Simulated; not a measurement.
## Where V_Ca-P_O puts its levels in the gap of CaO (Fm-3m)

Wanted: the transition levels of a complex in CaO (Fm-3m), from a cell of 32 host atoms with 1 site emptied and P put on another atom's site.

Main program and level: unnamed code; place-levels on PBEsol runs: charge-transition levels and formation energies with image-charge correction and potential alignment at the atomic sites.

### 1. Set-up

The cell holds 31 atoms: 15 Ca, 15 O and 1 P. Its edges and angles: a = 8.257 Å, b = 8.257 Å, c = 8.257 Å, α = 109.5°, β = 109.5°, γ = 109.5°. It derives from CaO (space group Fm-3m). Nearest the centre at fractional (0.125, 0.375, 0.250): P17 at 1.19 Å, O26 at 2.66 Å, O18 at 2.66 Å, Ca13 at 2.66 Å, Ca1 at 2.66 Å, Ca3 at 2.66 Å, Ca6 at 2.66 Å, O23 at 2.66 Å.

The host's dielectric constants go in as inputs: 3.86 for the electrons alone, 15.74 with the ions, computed on the host (DFPT, PBEsol).

The cell's shortest repeat is 8.3 Å.

### 2. The runs of each charge state

A transition level is the Fermi level at which two charge states cost the same, so each charge needs its own total energy, at its own relaxed structure.

Random displacements of about 0.05 Å break the site symmetry at the start, so that the relaxation can reach a distorted minimum if there is one. Forces are taken at one point at (¼, ¼, ¼). The cell holds 3 electrons more than the neutral one, with a uniform background that keeps it neutral on the whole.

One state's input; the others differ in charge, spin, start and seed, and in occupations where the table says so.

qm3.relax/input.yaml

```yaml
crystal:
  lattice:
    - [-4.76713815, 4.76713815, 4.76713815]
    - [4.76713815, -4.76713815, 4.76713815]
    - [4.76713815, 4.76713815, -4.76713815]
  atoms:
    - { symbol: Ca, position: [0.0, 0.0, 0.0] }
    - { symbol: Ca, position: [0.0, 0.25, 0.75] }
    - { symbol: Ca, position: [0.0, 0.5, 0.5] }
    - { symbol: Ca, position: [0.0, 0.75, 0.25] }
    - { symbol: Ca, position: [0.25, 0.0, 0.75] }
    - { symbol: Ca, position: [0.25, 0.25, 0.5] }
    - { symbol: Ca, position: [0.25, 0.5, 0.25] }
    - { symbol: Ca, position: [0.25, 0.75, 0.0] }
    - { symbol: Ca, position: [0.5, 0.0, 0.5] }
    - { symbol: Ca, position: [0.5, 0.25, 0.25] }
    - { symbol: Ca, position: [0.5, 0.5, 0.0] }
    - { symbol: Ca, position: [0.5, 0.75, 0.75] }
    - { symbol: Ca, position: [0.75, 0.0, 0.25] }
    - { symbol: Ca, position: [0.75, 0.25, 0.0] }
    - { symbol: Ca, position: [0.75, 0.5, 0.75] }
    - { symbol: Ca, position: [0.75, 0.75, 0.5] }
    - { symbol: O, position: [0.0, 0.0, 0.5] }
    - { symbol: O, position: [0.0, 0.25, 0.25] }
    - { symbol: O, position: [0.0, 0.5, 0.0] }
    - { symbol: O, position: [0.0, 0.75, 0.75] }
    - { symbol: O, position: [0.25, 0.0, 0.25] }
    - { symbol: O, position: [0.25, 0.25, 0.0] }
    - { symbol: O, position: [0.25, 0.5, 0.75] }
    - { symbol: O, position: [0.25, 0.75, 0.5] }
    - { symbol: O, position: [0.5, 0.0, 0.0] }
    - { symbol: O, position: [0.5, 0.25, 0.75] }
    - { symbol: O, position: [0.5, 0.5, 0.5] }
    - { symbol: O, position: [0.5, 0.75, 0.25] }
    - { symbol: O, position: [0.75, 0.0, 0.75] }
    - { symbol: O, position: [0.75, 0.25, 0.5] }
    - { symbol: O, position: [0.75, 0.5, 0.25] }
    - { symbol: O, position: [0.75, 0.75, 0.0] }
  supercell: [1, 1, 1]
  defects: [{ vacancy: 6 }, { substitution: { at: 17, symbol: P } }]
total_charge: -3
basis:
  ecutwfc: 420
  xc_grid: 2
hamiltonian:
  xc: pbesol
kpoints:
  mp_grid: { grid: [1, 1, 1], shift: [0.25, 0.25, 0.25] }
scf:
  occupations: { method: fixed }
  max_iter: 60
output:
  forces: true
  charged_corrections:
    epsilon: 3.86
    static_epsilon: 15.74
    defect_position: [0.125, 0.375, 0.25]
relax:
  f_tol: 0.02
  max_steps: 80
  random_displacement: { amplitude: 0.05, seed: 8864 }
checkpoint:
  write: "../qm3.relax.run"
  compress: false
  write_wavefunctions: true
  write_every: 100000
```

Run with:

```console
$ dft run input.yaml --threads 2 --pin off --max-ram 3768MiB --backend cpu --events-out ev --progress --plain --runs-dir out
```

The run of this state that the levels use, under PBEsol:

qm3.point/input.yaml

```yaml
crystal:
  checkpoint: "../qm3.relax.run"
  host: checkpoint
total_charge: -3
basis:
  ecutwfc: 420
  xc_grid: 2
hamiltonian:
  xc: pbesol
kpoints:
  mp_grid: { grid: [1, 1, 1], shift: [0.25, 0.25, 0.25] }
scf:
  occupations: { method: fermi_dirac, width: 0.01 }
  max_iter: 60
output:
  forces: true
  eigenvalues: true
  charged_corrections:
    epsilon: 3.86
    static_epsilon: 15.74
    defect_position: [0.125, 0.375, 0.25]
  eigenstates: { localisation: true }
  populations: true
checkpoint:
  read: "../qm3.relax.run"
  write: "../qm3.point.run"
  compress: false
  write_wavefunctions: false
  write_every: 100000
```

Relaxations under PBEsol at one point at (¼, ¼, ¼); times on 2 threads of Arm Neoverse N1, shared host:

| charge | moment (μB) | occupations | outcome | steps | largest displacement against the far atoms (Å) | time |
| --- | --- | --- | --- | --- | --- | --- |
| −3 | 0 | fixed | converged | 6 | 0.39 | 57 s |
| −3 | 2 | fixed | converged | 9 | 0.59 | 4 min |
| −2 | 1 | fixed | converged | 5 | 0.49 | 1.9 min |
| −1 | 0 | fixed | converged | 6 | 0.65 | 72 s |
| −1 | 2 | fixed | converged | 9 | 0.90 | 3.8 min |
| 0 | 1 | fixed | converged | 17 | 2.05 | 11 min |
| +1 | 0 | fixed | not converged | - | - | 42 s |
| +1 | 0 | fermi-dirac | converged | 18 | 2.17 | 3.9 min |
| +1 | 2 | fixed | converged | 18 | 1.84 | 9.5 min |

Single points under PBEsol at one point at (¼, ¼, ¼); times on 2 threads of Arm Neoverse N1, shared host:

| charge | moment (μB) | occupations | outcome | time |
| --- | --- | --- | --- | --- |
| −3 | 0 | fermi-dirac | converged | 8.9 s |
| −3 | 2 | fermi-dirac | converged | 28 s |
| −2 | 1 | fermi-dirac | converged | 31 s |
| −1 | 0 | fermi-dirac | converged | 17 s |
| −1 | 2 | fermi-dirac | converged | 31 s |
| 0 | 1 | fermi-dirac | converged | 30 s |
| +1 | 0 | fermi-dirac | converged | 15 s |
| +1 | 2 | fermi-dirac | converged | 29 s |

Distances (Å) from the ideal centre to the nearest atoms after relaxation with PBEsol:

```
charge  moment (μB)      1.       2.       3.       4.       5.       6.
    −3            0  P 0.83  Ca 2.78  Ca 2.79  Ca 2.79  Ca 2.80   O 2.87
    −3            2  P 0.64  Ca 2.79  Ca 2.80  Ca 2.81  Ca 2.82   O 2.83
    −2            1  P 0.74  Ca 2.81   O 2.82  Ca 2.82  Ca 2.83   O 2.83
    −1            0  P 0.57   O 2.80   O 2.80   O 2.81   O 2.81  Ca 2.82
    −1            2  P 0.33   O 2.80   O 2.81   O 2.81  Ca 2.81  Ca 2.82
     0            1  P 0.90   O 2.49  Ca 2.76  Ca 2.77  Ca 2.79   O 2.79
    +1            0  P 0.99   O 2.32   O 2.32  Ca 2.77  Ca 2.77  Ca 2.82
    +1            2  P 0.67   O 2.24   O 2.77  Ca 2.78  Ca 2.79   O 2.79
```

### 3. Placing the levels, PBEsol

A charged cell interacts with its images and the background, and its potential has another zero than the host's. place-levels removes the first by a point-charge model, screened by the static dielectric constant since the ions have relaxed around the charge, and the second by comparing potentials at atoms far from the defect.

The host is a run of the defect-free crystal in the same cutoffs, grids and k-points, so that basis and sampling errors cancel in part in the differences. Its band edges come from a run of the primitive cell that searches the zone for them. Chemical potentials are energies per atom of Ca (fcc), O (O2 molecule) and P (black phosphorus), run with the same functional and cutoff.

levels.point.yaml

```yaml
host:
  run: host.point.run
  levels_from: { run: edges.point.run }
states: [qm3.point.run, qm3_M2.point.run, qm2_M1.point.run, qm1.point.run, qm1_M2.point.run, q0_M1.point.run, qp1.point.run, qp1_M2.point.run]
geometry_from:
  qm3.point.run: qm3.relax.run
  qm3_M2.point.run: qm3_M2.relax.run
  qm2_M1.point.run: qm2_M1.relax.run
  qm1.point.run: qm1.relax.run
  qm1_M2.point.run: qm1_M2.relax.run
  q0_M1.point.run: q0_M1.relax.run
  qp1.point.run: qp1.relax_smeared.run
  qp1_M2.point.run: qp1_M2.relax.run
chemical_potentials:
  Ca:
    energy: -1793.730512
    dataset: <sha256 of the dataset>
  O:
    energy: -558.282649
    dataset: "<sha256 of the dataset>"
  P:
    energy: -740.035931
    dataset: <sha256 of the dataset>
```

Run with:

```console
$ dft place-levels levels.point.yaml -- --threads 2 --pin off --max-ram 3768MiB
```

Numbers of over 12 decimals in the logs are rounded to 6 here.

What it wrote:

```text
[... repeated set-up lines and file paths are left out, and long positions are rounded to six places ...]
(+1/0) 3.223 eV above the valence edge, 0.321 eV under the conduction edge; not on the lower envelope
(0/-1) 2.727 eV above the valence edge, 0.818 eV under the conduction edge; not on the lower envelope
(-1/-2) 1.706 eV above the valence edge, 1.838 eV under the conduction edge; not on the lower envelope
(-2/-3) 2.542 eV above the valence edge, 1.002 eV under the conduction edge; not on the lower envelope
(+1/-3) 2.550 eV above the valence edge, 0.995 eV under the conduction edge: charges between them are lowest nowhere
formation energy of charge +1: +8.339 eV with the Fermi level at the valence edge
formation energy of charge 0: +11.562 eV with the Fermi level at the valence edge
formation energy of charge -1: +14.288 eV with the Fermi level at the valence edge
formation energy of charge -2: +15.994 eV with the Fermi level at the valence edge
formation energy of charge -3: +18.537 eV with the Fermi level at the valence edge
  edges by pbesol of host.levels_from (edges.point.run), its mesh sampled to repeats of 33.71 Å (the valence edge +0.729 eV and the conduction edge -1.790 eV from those of the host's own run), gap 3.544 eV; the host is sampled to repeats of 13.48 Å
  the defect's cells are sampled to repeats of 13.48 Å, like sampling
  charge +1: -36118.4740 eV with its correction of -0.208 eV, at epsilon 15.74, aligned at sites: -0.3831 eV, mean over 12 atomic sites at or beyond 4.13 Å from the defect at [0.1250, 0.3750, 0.2500], with -0.002864 for the charge's moments and without [...]
  charge 0: +0.000 eV for its dipole among its images, +0.000 omitted
  charge -1: -36096.8994 eV with its correction of +0.468 eV, at epsilon 15.74, aligned at sites: -0.2930 eV, mean over 12 atomic sites at or beyond 4.13 Å from the defect at [0.1250, 0.3750, 0.2500], with +0.014434 for the charge's moments and without [...]
  charge -2: -36087.3809 eV with its correction of +1.284 eV, at epsilon 15.74, aligned at sites: -0.2926 eV, mean over 12 atomic sites at or beyond 4.13 Å from the defect at [0.1250, 0.3750, 0.2500], with +0.015561 for the charge's moments and without [...]
  charge -3: -36077.0260 eV with its correction of +2.310 eV, at epsilon 15.74, aligned at sites: -0.2462 eV, mean over 12 atomic sites at or beyond 4.13 Å from the defect at [0.1250, 0.3750, 0.2500], with +0.020705 for the charge's moments and without [...]
  charge +1: states[7] (qp1_M2.point.run) stands 1.543 eV higher, with a moment of 2.00 μB against 0.00
  charge -1: states[3] (qm1.point.run) stands 0.299 eV higher, with a moment of 0.00 μB against 2.00
  states[3] (qm1.point.run): levels filled in part (TS 0.003 eV): its energy is of no whole electron's
  charge -3: states[1] (qm3_M2.point.run) stands 2.939 eV higher, with a moment of 2.00 μB against 0.00
  of states[6] (qp1.point.run): how wide its charge is, is not read beside other atoms or cores, and a band state would take no correction. [...]
  of states[5] (q0_M1.point.run): its alignment with the host at atomic sites is doubtful: the mean over the far sites moves by -0.1788 eV from their farther parts to their nearer, more than 0.05 eV. [...]
  of states[4] (qm1_M2.point.run): how wide its charge is, is not read beside other atoms or cores, and a band state would take no correction. [...]
  of states[2] (qm2_M1.point.run): how wide its charge is, is not read beside other atoms or cores, and a band state would take no correction. [...]
  of states[0] (qm3.point.run): how wide its charge is, is not read beside other atoms or cores, and a band state would take no correction. [...]
  of states[7] (qp1_M2.point.run): how wide its charge is, is not read beside other atoms or cores, and a band state would take no correction. [...]
  of states[3] (qm1.point.run): how wide its charge is, is not read beside other atoms or cores, and a band state would take no correction. [...]
  of states[1] (qm3_M2.point.run): how wide its charge is, is not read beside other atoms or cores, and a band state would take no correction. [...]
```

Run time: 0.69 s. Hardware: 2 threads of Arm Neoverse N1, shared host.

Levels between the charges placed, in eV above the valence top:

```
        gap (eV)  (+1/0)  (0/−1)  (−1/−2)  (−2/−3)
PBEsol      3.54    3.22    2.73     1.71     2.54
```

Corrections by state:

```csv
charge,moment (μB),image terms and alignment (eV),band filling (eV),ε used,"over the lowest of its charge, as the program ranks them, band filling apart (eV)"
+1,0.0,-0.208,-,15.74,0.000
0,1.0,0.000,-,-,0.000
−1,2.0,0.468,-,15.74,0.000
−2,1.0,1.284,-,15.74,0.000
−3,0.0,2.310,-,15.74,0.000
+1,2.0,-0.152,-,15.74,1.543
−1,0.0,0.513,-,15.74,0.299
−3,2.0,2.224,-,15.74,2.939
```

From the program's caveats on the states, each cut to its opening words:

- charge +1, −1 (2 μB), −2 (1 μB), −3, +1 (2 μB), −1, −3 (2 μB): how wide its charge is, is not read beside other atoms or cores, and a band state would take no correction
- charge +1: the far atoms show a dipole or second moment of the defect's charge, for which the correction takes or leaves out 0.29 eV: further moments aren't read, and the [...]
- charge +1: its displacements don't fall off away from the defect: farther atoms stand 0.038 Å off the host's places
- charge 0 (1 μB): its alignment with the host at atomic sites is doubtful: the mean over the far sites moves by -0.1788 eV from their farther parts to their nearer, more than [...]
- charge 0 (1 μB), −1 (2 μB), −2 (1 μB), +1 (2 μB), −3 (2 μB): flagged: stability check not made
- charge −1 (2 μB): its alignment with the host at atomic sites is doubtful: the mean over the far sites moves by -0.1527 eV from their farther parts to their nearer, more than [...]
- charge −1 (2 μB): the far atoms show a dipole or second moment of the defect's charge, for which the correction takes or leaves out 3.112 eV: further moments aren't read, and [...]
- charge −2 (1 μB): its alignment with the host at atomic sites is doubtful: the mean over the far sites moves by -0.1646 eV from their farther parts to their nearer, more than [...]
- charge −2 (1 μB): the far atoms show a dipole or second moment of the defect's charge, for which the correction takes or leaves out 3.248 eV: further moments aren't read, and [...]
- charge −3: its alignment with the host at atomic sites is doubtful: the mean over the far sites moves by -0.2191 eV from their farther parts to their nearer, more than [...]
- charge −3: the far atoms show a dipole or second moment of the defect's charge, for which the correction takes or leaves out 3.936 eV: further moments aren't read, and [...]
- charge +1 (2 μB): its displacements don't fall off away from the defect: farther atoms stand 0.044 Å off the host's places
- charge −1: its alignment with the host at atomic sites is doubtful: the mean over the far sites moves by -0.0845 eV from their farther parts to their nearer, more than [...]
- charge −1: the far atoms show a dipole or second moment of the defect's charge, for which the correction takes or leaves out 1.796 eV: further moments aren't read, and [...]

The host's formation energy from the elements is -3.086 eV per atom; it sets how far the chemical potentials can move.

Limit set by the element alone; other compounds of these elements are not counted. Chemical potentials from the elements' reference states: Ca 0.00 eV, O -6.17 eV, P 0.00 eV. Formation energy by charge state (Ca-rich; gap 3.54 eV):

```csv
charge,at valence top (eV),at conduction bottom (eV),correction included (eV)
+1,2.17,5.71,-0.21
0,5.39,5.39,0.00
−1,8.12,4.57,0.47
−2,9.82,2.73,1.28
−3,12.36,1.73,2.31
```

(Fermi level (eV), lowest formation energy (eV)): (0.00, 2.17), (0.32, 2.49), (0.64, 2.81), (0.97, 3.13), (1.29, 3.45), (1.61, 3.78), (1.93, 4.10), (2.26, 4.42), (2.58, 4.63), (2.90, 3.66), (3.22, 2.70), (3.54, 1.73)

Limit set by the element alone; other compounds of these elements are not counted. Chemical potentials from the elements' reference states: O 0.00 eV, Ca -6.17 eV, P 0.00 eV. Formation energies (O-rich), with the Fermi level at the valence top and at the conduction bottom (gap 3.54 eV):

```csv
charge,at valence top (eV),at conduction bottom (eV),correction included (eV)
+1,2.17,5.71,-0.21
0,5.39,5.39,0.00
−1,8.12,4.57,0.47
−2,9.82,2.73,1.28
−3,12.36,1.73,2.31
```

Fermi level (eV), lowest formation energy (eV) and a bar from the least value:
```
     0.00       2.17 #####
     0.32       2.49 ########
     0.64       2.81 ###########
     0.97       3.13 ###############
     1.29       3.45 ##################
     1.61       3.78 #####################
     1.93       4.10 #########################
     2.26       4.42 ############################
     2.58       4.63 ##############################
     2.90       3.66 ####################
     3.22       2.70 ##########
     3.54       1.73
```

### 4. What a wrong or other choice does

A choice is tested by changing it alone.

levels.try0.yaml is levels.point.yaml with these lines changed:

```diff
+epsilon: 500.0
+static_epsilon: 500.0
```

Run with:

```console
$ dft place-levels levels.try0.yaml -- --threads 2 --pin off --max-ram 3768MiB
```

What it wrote:

```text
[...]
formation energy of charge +1: +8.229 eV with the Fermi level at the valence edge
formation energy of charge 0: +11.562 eV with the Fermi level at the valence edge
formation energy of charge -1: +14.178 eV with the Fermi level at the valence edge
formation energy of charge -2: +15.555 eV with the Fermi level at the valence edge
formation energy of charge -3: +17.550 eV with the Fermi level at the valence edge
[...]
[... the lines on each state left out ...]
```

The job ended after 0.66 s (2 threads of Arm Neoverse N1, shared host).

The change: a very large dielectric constant, which removes the point-charge term and changes the alignment.

Levels in eV above the valence top; the changed ones are not the defect's:

```
           gap (eV)  (+1/0)  (0/−1)  (−1/−2)  (−2/−3)
  changed      3.54    3.33    2.62     1.38     2.00
as set up      3.54    3.22    2.73     1.71     2.54
```

The largest shift is 0.55 eV.

### 5. What came out

| Property | Result |
| --- | --- |
| gap of the host | 3.54 eV (PBEsol) |
| level (plus 1/0) | 3.22 eV above the valence top, not a change between lowest states |
| level (0/minus 1) | 2.73 eV above the valence top, not a change between lowest states |
| level (minus 1/minus 2) | 1.71 eV above the valence top, not a change between lowest states |
| level (minus 2/minus 3) | 2.54 eV above the valence top, not a change between lowest states |
| level (plus 1/minus 3) | 2.55 eV above the valence top |
| lowest of the charges placed, just above the valence top (0.02 eV) | +1 |
| lowest of the charges placed, just below the conduction bottom (0.02 eV) | −3 |
| lowest formation energy at mid-gap of the charges run, Ca-rich | 3.94 eV |
| lowest formation energy at mid-gap of the charges run, O-rich | 3.94 eV |

Of the charges placed (−3, −2, −1, 0 and +1), the lowest changes at 2.55 eV (+1/−3) above the valence top, in a gap of 3.54 eV. (+1/−3) passes over charge −2, −1 and 0, which lies 0.01, 0.85 and 0.67 eV above the two there; a lower structure or spin state of it, if missed, would change that. Charges above +1 and below −3 were not placed, so these runs say nothing of levels that involve them. States placed: +1 at 0 μB and 2 μB; 0 at 1 μB; −1 at 2 μB and 0 μB; −2 at 1 μB; −3 at 0 μB and 2 μB. Other spin states or structures, where not listed, weren't placed. Corrections reach 2.3 eV, so the cell is small for these charges and their levels are rough. P is taken at its element; compounds, which aren't counted here, bound the chemical potentials and would shift these formation energies. The program doubts the alignment of potentials for at least one state, a sign that the cell is small. Limits: one k-point off the zone centre stands for the whole zone; the images are only 8.3 Å apart; PBEsol makes the gap too small and tends to spread out bound carriers; where a gas molecule sets a chemical potential or the host's formation energy, its binding is uncorrected.

[Logs are printed without paths, hosts, clocks, repeated set-up lines and the standing remarks that a program may print on its own settings, such as how far it seeks lower states.]

[Hosts, paths, dates, database ids (printed as entryN), source tags and the programs' standing remarks are cut or masked in the printed files.]

[Where a table of states has a column of steps, it counts the stored structures, which are thinned; the runs took as many ionic steps or more.]

[A defect's name tells the site on which it was built; relaxed atoms can leave that site.]

[For some hosts the program warned that the k-mesh of the response run may be too coarse for force constants and the static dielectric constant; such warnings are not shown here.]
